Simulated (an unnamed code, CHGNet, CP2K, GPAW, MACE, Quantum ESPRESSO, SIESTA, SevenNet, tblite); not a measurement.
# H11C3IN2 (P2_1/c) (68 atoms) in other programs, against a plane-wave reference, part 2 of 2

How near do other programs and methods come to a plane-wave reference for H11C3IN2 (P2_1/c) (68 atoms)? A plane-wave run serves as the reference.

Reference: unnamed code; Kohn-Sham DFT, PBE, PAW, plane waves.

So far. Step 2 (Reference: unnamed code, plane waves): Neighbours are counted within 1.34 Å (H-C), 1.27 Å (H-N), 1.85 Å (C-C), 1.79 Å (C-N). Step 4 (What was run beside it): The reference's Löwdin charges lack the electrons that the projection spills, 0.027 e an atom on average.

## Step 4: What was run beside it (continued)

Within one program, basis, potentials and functional, energies share a zero. Each run against its twin at the usual cutoff or grid and solver:

```tsv
run	twin	Δ energy (meV/atom)	Δ force, r.m.s. (meV/Å)
CP2K PBE, DZVP-UZH, 300/50 Ry, diagonalisation	DZVP-UZH, 600/50 Ry, diagonalisation	-0.0092	21.7
CP2K PBE, SZV-MOLOPT-SR, 600/50 Ry, TRS4 filter 1e-03, SCF 1e-04	SZV-MOLOPT-SR, 600/50 Ry, diagonalisation	20.8	158
CP2K PBE, SZV-MOLOPT-SR, 600/50 Ry, TRS4 filter 1e-05, SCF 1e-06	SZV-MOLOPT-SR, 600/50 Ry, diagonalisation	-0.0152	2.00
CP2K PBE, SZV-MOLOPT-SR, 600/50 Ry, TRS4 filter 1e-07, SCF 1e-07	SZV-MOLOPT-SR, 600/50 Ry, diagonalisation	-0.0067	0.972
GPAW PBE, LCAO dzp, h 0.18 Å, other mixer settings	LCAO dzp, h 0.18 Å	0	1.87
```

A second geometry, displaced anew (every atom was moved at random, 0.04 Å r.m.s. a Cartesian component (hydrogen 0.6 of that)), gives an energy difference that all programs can be tested on. The reference puts it at 14.11 meV/atom.

```tsv
run	energy less the first geometry's (meV/atom)	error (meV/atom)	force share at the second geometry (%)
MACE MP-0b2 small potential	15.77	1.65	9.51
CHGNet r2SCAN potential	13.50	-0.614	17.3
SevenNet l3i5 potential	15.13	1.02	8.44
SIESTA PBE, DZP, shift 0.01 Ry, mesh 500 Ry	14.90	0.787	23.7
GPAW PBE, LCAO dzp, h 0.18 Å	14.07	-0.039	21.9
CP2K PBE, DZVP-UZH, 600/50 Ry, diagonalisation	14.27	0.156	5.53
QE PBE, sssp-1.3.0-efficiency, 60/480 Ry	14.23	0.120	0.696
CP2K PBE, SZV-MOLOPT-SR, 600/50 Ry, TRS4 filter 1e-05, SCF 1e-06	22.89	8.78	63.9
CP2K PBE, SZV-MOLOPT-SR, 600/50 Ry, TRS4 filter 1e-03, SCF 1e-04	32.16	18.0	62.4
CP2K PBE, SZV-MOLOPT-SR, 600/50 Ry, diagonalisation	22.89	8.78	64.0
SIESTA PBE, SZ, shift 0.01 Ry, mesh 500 Ry	17.89	3.78	144
CP2K PBE, TZVP-UZH, 600/50 Ry, diagonalisation	14.37	0.257	3.35
SIESTA PBE, SZP, shift 0.01 Ry, mesh 500 Ry	13.30	-0.817	75.8
CP2K PBE, SZV-MOLOPT-SR, 600/50 Ry, TRS4 filter 1e-07, SCF 1e-07	22.89	8.78	63.9
GPAW PBE, LCAO dzp, h 0.18 Å, other mixer settings	14.07	-0.039	21.9
SIESTA PBE, DZ, shift 0.01 Ry, mesh 500 Ry	15.38	1.26	24.1
GPAW PBE, LCAO szp(dzp), h 0.18 Å	14.29	0.180	95.6
QE PBE+D3(BJ), sssp-1.3.0-efficiency, 60/480 Ry	14.21	0.0957	0.785
CP2K PBE, DZVP-UZH, 300/50 Ry, diagonalisation	14.24	0.124	5.60
SIESTA PBEsol, DZP, shift 0.01 Ry, mesh 500 Ry	14.69	0.581	31.7
GPAW PBE, LCAO sz(dzp), h 0.18 Å	16.69	2.58	136
```

## Step 5: Results

| Item | Value |
| --- | --- |
| reference r.m.s. force component | 1.38 eV/Å |
| nearest in forces | QE PBE, sssp-1.3.0-efficiency, 60/480 Ry, 0.85 % |
| farthest in forces | SIESTA PBE, SZ, shift 0.01 Ry, mesh 500 Ry (coarse), 162 % |

What this shows: PBE on plane waves or a grid with other potentials, cutoffs or grids, coarse settings apart, differs from the reference by 0.85 % (QE PBE, sssp-1.3.0-efficiency, 60/480 Ry) of the r.m.s. force; this holds the reference's own error, so differences of a few per cent don't tell which side is nearer the exact PBE result (QE's 60 Ry are 816 eV, against the reference's 420 eV). The PBE runs in local orbitals, coarse settings apart, differ by 3.6 % (CP2K PBE, TZVP-UZH, 600/50 Ry, diagonalisation) to 27 % (SIESTA PBE, DZP, shift 0.01 Ry, mesh 500 Ry); basis, grid and potentials can all enter. Machine-learned potentials differ by 9.2 % (SevenNet l3i5 potential) to 19 % (CHGNet r2SCAN potential); they were trained on other programs' data, some at another functional. Rows with another functional or a dispersion term differ by 0.95 % (QE PBE+D3(BJ), sssp-1.3.0-efficiency, 60/480 Ry) to 36 % (SIESTA PBEsol, DZP, shift 0.01 Ry, mesh 500 Ry), which mixes the change of model with differences of basis and potentials. Runs with settings chosen to be coarse differ by 6.6 % (CP2K PBE, DZVP-UZH, 300/50 Ry, diagonalisation) to 162 % (SIESTA PBE, SZ, shift 0.01 Ry, mesh 500 Ry), their programs' other errors included. The reference's CPU time: 15 s. SIESTA PBE, DZ, shift 0.01 Ry, mesh 500 Ry stiffens the forces by a factor of 1.17 while following their directions (correlation 0.984). At the same functional, gaps differ from the reference's 4.37 eV by between -0.40 and +1.17 eV. A likely cause of the wide gaps: compact atomic orbitals describe empty levels worse than filled ones. These are spacings on the run's k-points, which needn't hold the band edges. In pressure, SIESTA PBE, SZ, shift 0.01 Ry, mesh 500 Ry misses by +14.3 GPa, at the same functional. Charges hang on scheme and program or settings: among these rows the mean for N runs from -0.47 to -0.05 e. With TRS4, tightening the sparsity filter from 1e-03 to 1e-07, and the SCF threshold with it, takes the force difference from the cubic solver from 158 to 0.97 meV/Å. The energy difference between the two geometries, 14.1 meV/atom in the reference, is met best by GPAW PBE, LCAO dzp, h 0.18 Å (-0.039) and GPAW PBE, LCAO dzp, h 0.18 Å, other mixer settings (-0.039) and worst by CP2K PBE, SZV-MOLOPT-SR, 600/50 Ry, TRS4 filter 1e-03, SCF 1e-04 (coarse) (+18). In the reference: filled and empty levels are parted by 4.37 eV at Γ alone; the mesh holds the band edges only if they fold onto it, so the gap at this level can be narrower or closed. In the reference: mean Löwdin charges: C -0.20, H +0.24, I -0.66, N -0.47 e (they miss 0.92 % of the electrons, so they add up to more than the cell's charge). The potentials hold different valence shells: 200 electrons in the reference, 160 in SIESTA, 160 in GPAW, 160 in CP2K with TZVP-UZH and 160 in Quantum ESPRESSO with SSSP; this bears on differences. Machine-learned potentials mimic data converged in k, so the reference's own k-point error enters their differences. The cell is under 6 Å thick along one periodic direction, so every atom has periodic images of itself close by, which move with it and show among its neighbours and in g(r). The reference's stress is far from hydrostatic: its diagonal is 5.7, 1.5, 4.0 GPa, compression counted positive. The reference's PBE has no dispersion term, which matters for the binding between molecules or layers. The published positions, changed by the recipe (random displacements or longer bonds to H), lie far from the minimum at this level of theory. The reference's pressure of 3.8 GPa belongs to a cell and atoms that aren't relaxed at this level. The electronic-structure runs sample only Γ, in a cell whose shortest periodic width is 5 Å. Spin–orbit coupling is left out, which matters for the levels of the heavy elements.

[Also dropped from logs without a mark: logging warnings of Python, and SIESTA's first energy breakdown and zero terms.]

[Logs are printed without paths, hosts, clocks, repeated set-up lines and the standing remarks that a program may print on its own settings, such as how far it seeks lower states.]

[Hosts, paths, dates, database ids (printed as entryN), source tags and the programs' standing remarks are cut or masked in the printed files.]

[This study's Quantum ESPRESSO runs used version 7.5.]
